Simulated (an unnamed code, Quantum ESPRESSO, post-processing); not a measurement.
# Tuning the work function of Pt(100), part 7 of 7

Aim: how a monolayer of each of several elements shifts the work function of Pt(100).

Quantum ESPRESSO 7.5; plane-wave DFT, PBE, GBRV ultrasoft pseudopotentials; geometry by the unnamed code with PAW datasets.

So far. Step 13 (Ground state, Pd overlayer): The covered face stands at 5.06 eV against 5.71 eV when clean. Step 13 (Ground state, Pd overlayer): Inside the slab this potential holds the local part of the pseudopotentials, which can be repulsive at the nuclei; only its value in the vacuum has a meaning of its own.

### 14. Projections on atomic orbitals, Pd overlayer

File Pd.pdos.in:

```
&projwfc
  prefix = 'Pd.esm'
  outdir = './out'
  filpdos = 'Pd.pdos'
  Emin = -13.37
  Emax = -1.37
  DeltaE = 0.1
  ngauss = 0
  degauss = 0.01
/
```

Run with:

```
$ OMP_NUM_THREADS=1 mpirun -n 4 projwfc.x -in Pd.pdos.in > Pd.pdos.out
```

Output:

```text
[banner, memory and clock lines left out]
Program PROJWFC v.7.5 starts

          URL

     ./out/Pd.esm.save/

     IMPORTANT: XC functional enforced from input :
     Exchange-correlation= PBE
                           (   1   4   3   4   0   0   0)
     Any further DFT definition will be discarded
     Please, verify this is what you really want

     negative rho (up, down):  9.744E-01 0.000E+00

     Gaussian broadening (read from input): ngauss,degauss=   0    0.010000

     Calling projwave ....
     one sub-group per band group will be used

     linear algebra parallelized on   4 procs

  Problem Sizes
  natomwfc =           72
  nx       =           36
  nbnd     =           58
  nkstot   =           21
  npwx     =         1588
  nkb      =          108

     Atomic states used for projection
     (read from pseudopotential files):

     state #   1: atom   1 (Pt ), wfc  1 (l=1 m= 1)
     state #   2: atom   1 (Pt ), wfc  1 (l=1 m= 2)
     state #   3: atom   1 (Pt ), wfc  1 (l=1 m= 3)
     state #   4: atom   1 (Pt ), wfc  2 (l=2 m= 1)
     state #   5: atom   1 (Pt ), wfc  2 (l=2 m= 2)
     state #   6: atom   1 (Pt ), wfc  2 (l=2 m= 3)
     state #   7: atom   1 (Pt ), wfc  2 (l=2 m= 4)
     state #   8: atom   1 (Pt ), wfc  2 (l=2 m= 5)
     state #   9: atom   1 (Pt ), wfc  3 (l=0 m= 1)
     state #  10: atom   1 (Pt ), wfc  4 (l=1 m= 1)
     state #  11: atom   1 (Pt ), wfc  4 (l=1 m= 2)
     state #  12: atom   1 (Pt ), wfc  4 (l=1 m= 3)
     state #  13: atom   2 (Pt ), wfc  1 (l=1 m= 1)
     state #  14: atom   2 (Pt ), wfc  1 (l=1 m= 2)
     state #  15: atom   2 (Pt ), wfc  1 (l=1 m= 3)
     state #  16: atom   2 (Pt ), wfc  2 (l=2 m= 1)
     state #  17: atom   2 (Pt ), wfc  2 (l=2 m= 2)
     state #  18: atom   2 (Pt ), wfc  2 (l=2 m= 3)
     state #  19: atom   2 (Pt ), wfc  2 (l=2 m= 4)
     state #  20: atom   2 (Pt ), wfc  2 (l=2 m= 5)
     state #  21: atom   2 (Pt ), wfc  3 (l=0 m= 1)
     state #  22: atom   2 (Pt ), wfc  4 (l=1 m= 1)
     state #  23: atom   2 (Pt ), wfc  4 (l=1 m= 2)
     state #  24: atom   2 (Pt ), wfc  4 (l=1 m= 3)
     state #  25: atom   3 (Pt ), wfc  1 (l=1 m= 1)
     state #  26: atom   3 (Pt ), wfc  1 (l=1 m= 2)
     state #  27: atom   3 (Pt ), wfc  1 (l=1 m= 3)
     state #  28: atom   3 (Pt ), wfc  2 (l=2 m= 1)
     state #  29: atom   3 (Pt ), wfc  2 (l=2 m= 2)
     state #  30: atom   3 (Pt ), wfc  2 (l=2 m= 3)
     state #  31: atom   3 (Pt ), wfc  2 (l=2 m= 4)
     state #  32: atom   3 (Pt ), wfc  2 (l=2 m= 5)
     state #  33: atom   3 (Pt ), wfc  3 (l=0 m= 1)
     state #  34: atom   3 (Pt ), wfc  4 (l=1 m= 1)
     state #  35: atom   3 (Pt ), wfc  4 (l=1 m= 2)
     state #  36: atom   3 (Pt ), wfc  4 (l=1 m= 3)
     state #  37: atom   4 (Pt ), wfc  1 (l=1 m= 1)
     state #  38: atom   4 (Pt ), wfc  1 (l=1 m= 2)
     state #  39: atom   4 (Pt ), wfc  1 (l=1 m= 3)
     state #  40: atom   4 (Pt ), wfc  2 (l=2 m= 1)
     state #  41: atom   4 (Pt ), wfc  2 (l=2 m= 2)
     state #  42: atom   4 (Pt ), wfc  2 (l=2 m= 3)
     state #  43: atom   4 (Pt ), wfc  2 (l=2 m= 4)
     state #  44: atom   4 (Pt ), wfc  2 (l=2 m= 5)
     state #  45: atom   4 (Pt ), wfc  3 (l=0 m= 1)
     state #  46: atom   4 (Pt ), wfc  4 (l=1 m= 1)
     state #  47: atom   4 (Pt ), wfc  4 (l=1 m= 2)
     state #  48: atom   4 (Pt ), wfc  4 (l=1 m= 3)
     state #  49: atom   5 (Pt ), wfc  1 (l=1 m= 1)
     state #  50: atom   5 (Pt ), wfc  1 (l=1 m= 2)
     state #  51: atom   5 (Pt ), wfc  1 (l=1 m= 3)
     state #  52: atom   5 (Pt ), wfc  2 (l=2 m= 1)
     state #  53: atom   5 (Pt ), wfc  2 (l=2 m= 2)
     state #  54: atom   5 (Pt ), wfc  2 (l=2 m= 3)
     state #  55: atom   5 (Pt ), wfc  2 (l=2 m= 4)
     state #  56: atom   5 (Pt ), wfc  2 (l=2 m= 5)
     state #  57: atom   5 (Pt ), wfc  3 (l=0 m= 1)
     state #  58: atom   5 (Pt ), wfc  4 (l=1 m= 1)
     state #  59: atom   5 (Pt ), wfc  4 (l=1 m= 2)
     state #  60: atom   5 (Pt ), wfc  4 (l=1 m= 3)
     state #  61: atom   6 (Pd ), wfc  1 (l=1 m= 1)
     state #  62: atom   6 (Pd ), wfc  1 (l=1 m= 2)
     state #  63: atom   6 (Pd ), wfc  1 (l=1 m= 3)
     state #  64: atom   6 (Pd ), wfc  2 (l=2 m= 1)
     state #  65: atom   6 (Pd ), wfc  2 (l=2 m= 2)
     state #  66: atom   6 (Pd ), wfc  2 (l=2 m= 3)
     state #  67: atom   6 (Pd ), wfc  2 (l=2 m= 4)
     state #  68: atom   6 (Pd ), wfc  2 (l=2 m= 5)
     state #  69: atom   6 (Pd ), wfc  3 (l=0 m= 1)
     state #  70: atom   6 (Pd ), wfc  4 (l=1 m= 1)
     state #  71: atom   6 (Pd ), wfc  4 (l=1 m= 2)
     state #  72: atom   6 (Pd ), wfc  4 (l=1 m= 3)

[... projections of each state ...]
Lowdin Charges:

     Atom #   1: total charge =  15.9691, s =  0.4473,
     Atom #   1: total charge =  15.9691, p =  6.7842, pz=  2.1803, px=  2.3019, py=  2.3019,
     Atom #   1: total charge =  15.9691, d =  8.7375, dz2=  1.8376, dxz=  1.7569, dyz=  1.7569, dx2-y2=  1.5853, dxy=  1.8008,
     Atom #   2: total charge =  16.0098, s =  0.3537,
     Atom #   2: total charge =  16.0098, p =  7.0279, pz=  2.3623, px=  2.3328, py=  2.3328,
     Atom #   2: total charge =  16.0098, d =  8.6283, dz2=  1.8236, dxz=  1.6488, dyz=  1.6488, dx2-y2=  1.6668, dxy=  1.8403,
     Atom #   3: total charge =  15.9870, s =  0.3502,
     Atom #   3: total charge =  15.9870, p =  6.9939, pz=  2.3341, px=  2.3299, py=  2.3299,
     Atom #   3: total charge =  15.9870, d =  8.6429, dz2=  1.8188, dxz=  1.6669, dyz=  1.6669, dx2-y2=  1.6756, dxy=  1.8146,
     Atom #   4: total charge =  15.9838, s =  0.3528,
     Atom #   4: total charge =  15.9838, p =  6.9852, pz=  2.3306, px=  2.3273, py=  2.3273,
     Atom #   4: total charge =  15.9838, d =  8.6458, dz2=  1.8119, dxz=  1.6747, dyz=  1.6747, dx2-y2=  1.6572, dxy=  1.8273,
     Atom #   5: total charge =  15.9935, s =  0.3677,
     Atom #   5: total charge =  15.9935, p =  6.9760, pz=  2.3373, px=  2.3194, py=  2.3194,
     Atom #   5: total charge =  15.9935, d =  8.6498, dz2=  1.8076, dxz=  1.6808, dyz=  1.6808, dx2-y2=  1.6210, dxy=  1.8595,
     Atom #   6: total charge =  16.0008, s =  0.2953,
     Atom #   6: total charge =  16.0008, p =  6.6401, pz=  2.1466, px=  2.2468, py=  2.2468,
     Atom #   6: total charge =  16.0008, d =  9.0653, dz2=  1.8817, dxz=  1.8242, dyz=  1.8242, dx2-y2=  1.7001, dxy=  1.8353,
     Spilling Parameter:   0.0006

Note: The following floating-point exceptions are signalling: IEEE_DIVIDE_BY_ZERO IEEE_UNDERFLOW_FLAG
Note: The following floating-point exceptions are signalling: IEEE_DIVIDE_BY_ZERO IEEE_UNDERFLOW_FLAG
Note: The following floating-point exceptions are signalling: IEEE_DIVIDE_BY_ZERO IEEE_UNDERFLOW_FLAG
Note: The following floating-point exceptions are signalling: IEEE_DIVIDE_BY_ZERO IEEE_UNDERFLOW_FLAG
```

This step gave:

```
spilling of the projection : 6.00e-4
```

Projected DOS an atom over height of the atomic layer and energy from the Fermi level. Columns are the atomic layers from the bottom up.

Ten even steps from '_' (0.03 states/eV) to '@' (3.06 states/eV), each cell a mean:
```
____________
..__________
::::::::::..
++++++++**++
**======++##
##==----==@@
##--====--@@
**--====--%%
**--====--%%
**----====**
======******
++**##**==--
--==++++**--
====++==**::
::==----**::
::++--====__
::++--==--__
..++++==::__
__::--::..__
__..::..____
____________
____________
```
Columns: height of the atomic layer (Å) from -4.97 to 4.97; rows upwards: energy from the Fermi level (eV) from -8 to 1.5.

The atomic orbitals miss 0.1 % of the occupied states; for empty states the projections can miss much more.

### 15. The series side by side

Against the clean face, with Pauling's electronegativity for orientation:

```csv
overlayer,electronegativity,height over the top plane (Å),change of work function (eV),step from the unnamed code's dipole (eV)
Ag,1.93,2.11,-1.26,-1.20
Pd,2.2,1.97,-0.65,-0.64
```

All levels:

```csv
level,covered face (eV),bare face (eV),"unnamed code, covered face (eV)",dipole by the unnamed code (e Å)
clean,5.711,5.7,5.691,-7.45e-4
Cu,-,-,4.38,0.05315
Ag,4.454,5.655,4.449,0.05042
Au,-,-,5.264,0.01587
Pd,5.061,5.679,5.03,0.0266
```

### 16. A check by hand

Under Ag the faces differ by -1.20 eV. By the Helmholtz relation p = −Δφ A/180.95 = +0.0510 e Å a cell, or +0.25 D; the unnamed code's dipole is +0.0504 e Å.

### 17. Results

```json
{
  "work function of the clean face": "5.71 eV",
  "change under Ag": "-1.26 eV",
  "change under Pd": "-0.65 eV"
}
```

What this shows: On a clean face of 5.71 eV the changes run from -1.26 eV (Ag) to -0.65 eV (Pd) (PBE, GBRV ultrasoft). Of 4 overlayers planned, 2 are shown; the others were not run or did not converge. The bare face moves by 0.04 eV over the row; it should not move at all, so the changes above are uncertain by about as much. Full 1×1 monolayers on one site are model structures; at this coverage neighbours depolarise each other, and real layers may take other sites or reconstruct. The upper layers were relaxed under PBE at the tabulated lattice constant. Spin-orbit coupling is left out; depending on the atoms that carry the levels of interest, it can split and shift them by tenths of an eV to an eV or more.

Computed beside measured:

| quantity | measured | PBE, GBRV ultrasoft, clean |
| --- | --- | --- |
| work function (clean (100) face, which reconstructs) (eV) | 5.7 | 5.71 (+0.01 eV) |

Measured values from arxiv:1902.07811 (2019).

Verdict: The work function is off by +0.01 eV: good agreement. The grades are ours: good and fair within 3 and 7 % for the work function. Other measurements of the same face can differ from the value quoted by 0.1 to 0.2 eV.

[Logs are printed without paths, hosts, clocks, repeated set-up lines and the standing remarks that a program may print on its own settings, such as how far it seeks lower states.]

[Hosts, paths, dates, database ids (printed as entryN), source tags and the programs' standing remarks are cut or masked in the printed files.]

[Maps of the electrostatic potential energy from the unnamed code leave out the sawtooth potential of an applied field or a dipole correction, so their vacuum need not be flat; planar profiles and work functions include it.]
